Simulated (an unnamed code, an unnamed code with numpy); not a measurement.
# Carriers in CdS, part 2 of 2

How do electrons and holes move in CdS? Find the band edges, their curvature and the transport coefficients against doping.

unnamed code; DFT LDA, scalar-relativistic, plane waves, PAW; PAW set soft_1.

So far, gap on the ground-state mesh (eV): step 2 (a first look on a coarse mesh) 0.862; step 3 (relaxation) 0.947; step 5 (band mesh and path) 0.947; step 6 (effective masses) 0.947.

## Step 7: Transport from the interpolated bands

Boltzmann transport with one relaxation time: doping only moves the chemical potential, and τ drops out of the Seebeck and Hall coefficients.

This step: DFT LDA, scalar-relativistic, plane waves, PAW; PAW set soft_1 (unnamed code with numpy post-processing).

Numbers from this step:

```yaml
hole_density_of_states_mass_at_300_k: 2 m_e, all valleys
electron_density_of_states_mass_at_300_k: 0.116 m_e, all valleys; rough where light
gap_used: 0.9468 eV
```

Rigid bands, constant relaxation time; rows that the mesh does not resolve are left out; x, y and z agree. Transport, by row, the first 40 of 42 rows:

```
T (K)  doping (cm^-3, + holes)  mu - E_VBM (eV)  S x (uV/K)  sigma/tau x (1/(Ω m s))  kappa_e/tau x (W/(m K s))  S² sigma/tau x (W/(m K² s))  R_H, B along z (cm³/C)  Lorenz number (1e-8 V²/K²)  conductivity mass (m_e)  minority/majority carriers  mean S with tau ~ 1/DOS (uV/K)
  300                 -1.00e21            2.247        -9.9                  5.90e19                    4.33e14                       5.75e9                -0.00576                        2.45                    0.478                    1.30e-39                             3.6
  300                 -3.00e20            1.743       -13.8                  2.72e19                    1.97e14                       5.18e9                 -0.0204                        2.41                    0.311                    1.20e-30                             1.2
  300                 -1.00e20            1.426       -22.3                  1.27e19                    9.09e13                       6.29e9                 -0.0619                        2.39                    0.222                    7.80e-25                            -8.9
  300                 -3.00e19            1.201       -41.2                  5.05e18                    3.56e13                       8.58e9                  -0.208                        2.34                    0.167                    1.60e-20                            -9.2
  300                  1.00e17           0.1696       798.4                  3.49e15                    2.01e10                       2.23e9                    78.2                        1.92                    0.806                    8.80e-13                           740.5
  300                  1.00e18             0.11       600.1                  3.50e16                    2.01e11                      1.26e10                    7.81                        1.92                    0.806                    8.70e-15                           542.3
  300                  3.00e18           0.0813       505.7                  1.05e17                    6.03e11                      2.68e10                     2.6                        1.92                    0.806                    9.60e-16                           448.2
  300                  1.00e19           0.0494       402.7                  3.50e17                    2.01e12                      5.68e10                   0.776                        1.91                    0.804                    8.40e-17                           346.3
  300                  3.00e19           0.0186       310.2                  1.06e18                    6.06e12                      1.02e11                   0.255                        1.91                      0.8                    8.50e-18                           256.9
  300                  1.00e20          -0.0202       212.6                  3.58e18                    2.05e13                      1.62e11                  0.0731                        1.91                    0.788                    5.70e-19                           168.9
  300                  3.00e20          -0.0691         130                  1.10e19                    6.52e13                      1.86e11                  0.0227                        1.98                     0.77                    2.90e-20                           100.6
  300                  1.00e21          -0.1651        61.5                  3.57e19                    2.43e14                      1.35e11                 0.00634                        2.27                     0.79                    2.10e-22                              39
  600                 -3.00e20            1.737       -28.6                  2.69e19                    3.89e14                      2.20e10                 -0.0205                        2.42                    0.315                    1.90e-15                             1.8
  600                 -1.00e20            1.417       -45.1                  1.24e19                    1.76e14                      2.53e10                 -0.0627                        2.36                    0.227                    2.70e-12                             -12
  600                 -3.00e19            1.188       -81.2                  4.86e18                    6.45e13                      3.21e10                  -0.211                        2.21                    0.174                    7.50e-10                           -25.6
  600                 -1.00e19            1.057      -138.1                  1.87e18                    2.27e13                      3.56e10                  -0.634                        2.03                    0.151                     2.80e-8                           -74.1
  600                 -3.00e18           0.9621        -223                  6.00e17                    6.85e12                      2.98e10                   -2.12                         1.9                    0.141                     6.00e-7                          -161.3
  600                 -1.00e18           0.8948      -311.3                  2.04e17                    2.28e12                      1.98e10                   -6.36                        1.86                    0.138                     6.60e-6                          -250.5
  600                 -1.00e17           0.7708      -506.3                  2.07e16                    2.34e11                       5.30e9                   -63.6                        1.89                    0.136                     7.20e-4                          -446.2
  600                  1.00e17            0.397       875.2                  3.59e15                    7.51e10                       2.75e9                    66.3                        3.49                    0.786                     7.30e-4                           335.5
  600                  1.00e18           0.2779       685.3                  3.57e16                    3.86e11                      1.68e10                    6.84                         1.8                    0.789                     7.30e-6                             632
  600                  3.00e18           0.2209       590.8                  1.07e17                    1.15e12                      3.74e10                    2.28                        1.79                    0.789                     8.10e-7                           543.2
  600                  1.00e19           0.1581       487.2                  3.57e17                    3.83e12                      8.48e10                   0.683                        1.79                    0.789                     7.20e-8                           440.6
  600                  3.00e19           0.0998       393.1                  1.07e18                    1.15e13                      1.66e11                   0.227                        1.79                    0.789                     7.80e-9                           347.2
  600                  1.00e20           0.0321       291.1                  3.58e18                    3.90e13                      3.03e11                  0.0672                        1.82                    0.788                    6.30e-10                           247.5
  600                  3.00e20          -0.0398       201.3                  1.07e19                    1.21e14                      4.35e11                  0.0218                        1.88                    0.788                    5.20e-11                           161.9
  600                  1.00e21          -0.1519       115.4                  3.49e19                    4.37e14                      4.66e11                 0.00617                        2.08                    0.806                    1.80e-12                            80.7
  900                 -3.00e20            1.726       -42.9                  2.65e19                    5.68e14                      4.88e10                 -0.0207                        2.38                    0.319                    3.00e-10                             0.1
  900                 -1.00e20            1.403       -67.8                  1.21e19                    2.49e14                      5.56e10                 -0.0635                        2.29                    0.233                     5.80e-8                           -18.8
  900                 -3.00e19            1.166      -117.7                  4.62e18                    8.72e13                      6.40e10                  -0.214                         2.1                    0.183                     4.10e-6                           -49.9
  900                 -1.00e19            1.022      -186.5                  1.73e18                    3.04e13                      6.02e10                  -0.643                        1.95                    0.163                     7.80e-5                          -113.5
  900                 -3.00e18           0.9035      -278.3                  5.47e17                    9.47e12                      4.24e10                   -2.14                        1.92                    0.155                      0.0012                          -206.4
  900                 -1.00e18           0.8115      -365.5                  1.88e17                    3.94e12                      2.51e10                   -6.34                        2.33                    0.152                       0.012                          -297.1
  900                 -1.00e17           0.6709      -411.4                  3.46e16                    5.21e12                       5.86e9                   -31.7                        16.7                        -                        0.42                          -448.2
  900                  1.00e17           0.6033      -135.9                  1.96e16                    8.58e12                       3.61e8                   -38.9                        48.7                        -                        0.42                          -516.8
  900                  1.00e18            0.466       644.9                  3.78e16                    4.90e12                      1.57e10                    3.65                        14.4                    0.754                       0.012                          -440.4
  900                  3.00e18           0.3815       630.7                  1.06e17                    3.25e12                      4.22e10                    2.02                         3.4                    0.797                      0.0014                           127.5
  900                  1.00e19           0.2878       537.1                  3.51e17                    6.17e12                      1.01e11                   0.638                        1.95                    0.803                     1.20e-4                           431.3
  900                  3.00e19           0.2013       443.6                  1.05e18                    1.73e13                      2.07e11                   0.213                        1.83                    0.804                     1.40e-5                           389.7
  900                  1.00e20           0.1036         341                  3.50e18                    5.77e13                      4.07e11                  0.0636                        1.83                    0.805                     1.20e-6                           293.8
```

Mean of the diagonal. Seebeck coefficient against p-type doping:

```csv
p-type doping (cm^-3),300 K (μV/K),600 K (μV/K),900 K (μV/K)
1.0e17,798,875,-136
1.0e18,600,685,645
3.0e18,506,591,631
1.0e19,403,487,537
3.0e19,310,393,444
1.0e20,213,291,341
3.0e20,130,201,250
1.0e21,61.5,115,157
```

The density of states by energy, zero at the valence-band maximum; read off at these points:

```
energy (eV)  density of states (states/eV/cell)
      -1.50                                1.97
      -1.40                                2.06
      -1.30                                1.89
      -1.20                                1.95
      -1.10                                2.01
      -1.00                                1.95
      -0.90                                1.95
      -0.86                                2.11
      -0.80                                1.72
      -0.70                                1.40
      -0.60                                1.14
      -0.50                               0.955
      -0.40                               0.793
      -0.30                               0.635
      -0.20                                0.48
      -0.10                               0.301
       0.00                                0.03
       0.10                                   0
       0.20                                   0
       0.30                                   0
       0.40                                   0
       0.50                                   0
       0.60                                   0
       0.70                                   0
       0.80                                   0
       0.90                                   0
       1.00                               0.003
       1.10                               0.007
       1.20                               0.012
       1.30                               0.012
       1.40                              0.0170
       1.50                               0.023
       1.60                               0.025
       1.70                              0.0300
       1.80                               0.037
       1.90                              0.0650
       2.00                               0.059
       2.10                               0.063
       2.20                                0.09
       2.30                              0.0990
       2.40                              0.0860
```

The hot, lightly doped rows show conduction by both carriers. Its onset is set by the gap, which a semilocal level does not get right.

Settings: bands on 16×16×16 points, 940 star functions (5 a point), sums on 99×99×99; no shift of the gap.

The thermal density-of-states mass of electrons, 0.12 mₑ, agrees with 0.10 mₑ from the curvature and the valley count.

## Step 8: Summary of results

* gap: 0.947 eV, direct
* valence-band maximum: Γ
* conduction-band minimum: Γ
* electron masses (mₑ): 0.105, 0.105, 0.105
* hole masses along [100], from the top branch down (mₑ): 0.708, 0.708, 0.11
* hole masses along [111], from the top branch down (mₑ): 1.46, 1.46, 0.0949
* Seebeck coefficient at 300 K, p-type 1e19 cm⁻³ (x, y, z): 403, 403, 403 µV/K

In words: CdS has a direct gap of 0.95 eV at this level, from Γ to Γ, with conductivity masses of 0.10 mₑ (from the curvature) for electrons and 0.81 mₑ (thermal average) for holes. The conduction valley is nearly isotropic. The valence top is 3-fold degenerate, so holes have several branches whose masses depend on direction. Spin–orbit coupling, left out here, would split a branch off, which lowers the hole density of states and the p-type Seebeck coefficient. At 1e20 cm⁻³ and 300 K the power factor over τ is larger for holes, by a factor of 26; equal relaxation times are assumed, which favours heavy bands. At low doping and high temperature, carriers excited across this gap cut the Seebeck coefficient and raise the Lorenz number. In a two-band k·p picture mₑ/m* = 1 + E_P/E_g, which gives a Kane energy of 8 eV: the mass scales with the gap, so a level that opens the gap makes the electrons heavier. Between 1e17 and 1e18 cm⁻³ the Seebeck coefficient of holes falls by 198 µV/K, the (k/e) ln 10 = 198 µV/K a decade of a non-degenerate gas. Semilocal functionals usually give gaps that are too small, and light masses that are too light along with them. Spin–orbit coupling is left out, which can shift and split bands of the heavier elements. The PAW files were made for PBE, whichever functional acts on the valence electrons.

Wall times in the study that this comes from, which may hold more runs than are used here (unnamed code, LDA, CdS, 2 atoms, cutoff 420 eV), all on 4 threads of Arm Neoverse V1, shared host:

| run | k-mesh | dense mesh | runs | wall time |
| --- | --- | --- | --- | --- |
| SCF | 6×6×6 | – | 1 | 1.1 s |
| cell relaxation | 8×8×8 | – | 2 | 1.6 to 2.4 s each |
| SCF, dense-mesh levels and bands, from a saved state | 8×8×8 | 16×16×16 | 1 | 3.5 s |
| SCF and states at listed k-points, from a saved state | 8×8×8 | – | 1 | 2.5 s |

Each time is that of one step. Some steps read the files of earlier runs, which need not all be listed here.

[Launcher and loader lines and one remark on files are left out of these logs.]

[Logs are printed without paths, hosts, clocks, repeated set-up lines and the standing remarks that a program may print on its own settings, such as how far it seeks lower states.]

[Hosts, paths, dates, database ids (printed as entryN), source tags and the programs' standing remarks are cut or masked in the printed files.]
